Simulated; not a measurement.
## Finding the fault: P3N5 (Imm2) (96 atoms)

Program: an electronic-structure code. The cell: 36 P and 60 N.

input.yaml reads:

```yaml
crystal:
  lattice:
    - [7.8393, 0.0, 0.0]
    - [0.0, 12.8721, 0.0]
    - [0.0, 0.0, 8.8006]
  atoms:
    - { symbol: P, position: [0.0, 0.3191, 0.271] }
    - { symbol: P, position: [0.0, 0.6809, 0.271] }
    - { symbol: P, position: [0.16667, 0.8191, 0.021] }
    - { symbol: P, position: [0.16667, 0.1809, 0.021] }
    - { symbol: P, position: [0.0, 0.0, 0.3445] }
    - { symbol: P, position: [0.16667, 0.5, 0.0945] }
    - { symbol: "N", position: [0.16667, 0.3953, 0.2116] }
    - { symbol: "N", position: [0.16667, 0.6047, 0.2116] }
    - { symbol: "N", position: [0.0, 0.8953, 0.4616] }
    - { symbol: "N", position: [0.0, 0.1047, 0.4616] }
    - { symbol: "N", position: [0.16667, 0.0, 0.2425] }
    - { symbol: "N", position: [0.0, 0.5, 0.4925] }
    - { symbol: "N", position: [0.0, 0.2265, 0.1405] }
    - { symbol: "N", position: [0.0, 0.7735, 0.1405] }
    - { symbol: "N", position: [0.16667, 0.7265, 0.3905] }
    - { symbol: "N", position: [0.16667, 0.2735, 0.3905] }
    - { symbol: P, position: [0.0, 0.3191, 0.771] }
    - { symbol: P, position: [0.0, 0.6809, 0.771] }
    [... 72 atom lines left out ...]
    - { symbol: "N", position: [0.83333, 0.0, 0.7425] }
    - { symbol: "N", position: [0.66667, 0.5, 0.9925] }
    - { symbol: "N", position: [0.66667, 0.2265, 0.6405] }
    - { symbol: "N", position: [0.66667, 0.7735, 0.6405] }
    - { symbol: "N", position: [0.83333, 0.7265, 0.8905] }
    - { symbol: "N", position: [0.83333, 0.2735, 0.8905] }
kpoints:
  mp_grid: { grid: [2, 1, 2] }
hamiltonian:
  xc: pbe
scf:
  occupations: { method: gaussian, width: 0.05 }
  eigensolver: { kind: { support_functions: { accuracy: medium, radius: 2.84 } } }
  max_iter: 150
output:
  forces: true
  eigenvalues: true
```

The run is started by

```sh
$ dft run input.yaml --threads 4 --pin off --max-ram 8192MiB --backend cpu --events-out ev --progress --plain --runs-dir out
```

The log of the run:

```text
Warning: scf.eigensolver.kind.support_functions: disabling space-group detection — the functions' gradient is summed over unrotated k-points, so no spatial operation reduces the k-mesh or symmetrises the density; time reversal is kept, so that k and −k are solved as one point where they differ and the mesh holds both, and exact exchange and, on two spinor components, a DFT+U term hold to it where the run has them: [...]
settings of this run that can trade accuracy for cost: scf.eigensolver.kind.support_functions [...]
Engine: dft, aarch64-unknown-linux-gnu
Pseudopotentials: kind: paw
Pseudopotential: P, paw, valence charge 5, recommended cutoff 420 eV (normal), P.paw
Pseudopotential: N, paw, valence charge 5, recommended cutoff 420 eV (normal), N.paw
[... 5 lines on functional and potentials left out ...]
Error: SCF: the radius of support functions is under 3.18 Å, the least for these sites at the functions' level (scf.eigensolver.kind.support_functions.accuracy). Use scf.eigensolver.kind: auto, or type scf.eigensolver.kind.support_functions.radius at least as long, [...]
```

Run time: 1.3 s. Hardware: 4 threads of Arm Neoverse V1, shared host; peak memory 0.21 GiB.

**Question.** What is wrong with this input, and how is it mended?

A radius under the least that the level allows: support_functions.accuracy = "medium" and support_functions.radius = 2.84.

The fix is to use a longer radius.

The run ended with an error.

[Logs are printed without paths, hosts, clocks, repeated set-up lines and the standing remarks that a program may print on its own settings, such as how far it seeks lower states.]

[Hosts, paths, dates, database ids (printed as entryN), source tags and the programs' standing remarks are cut or masked in the printed files.]
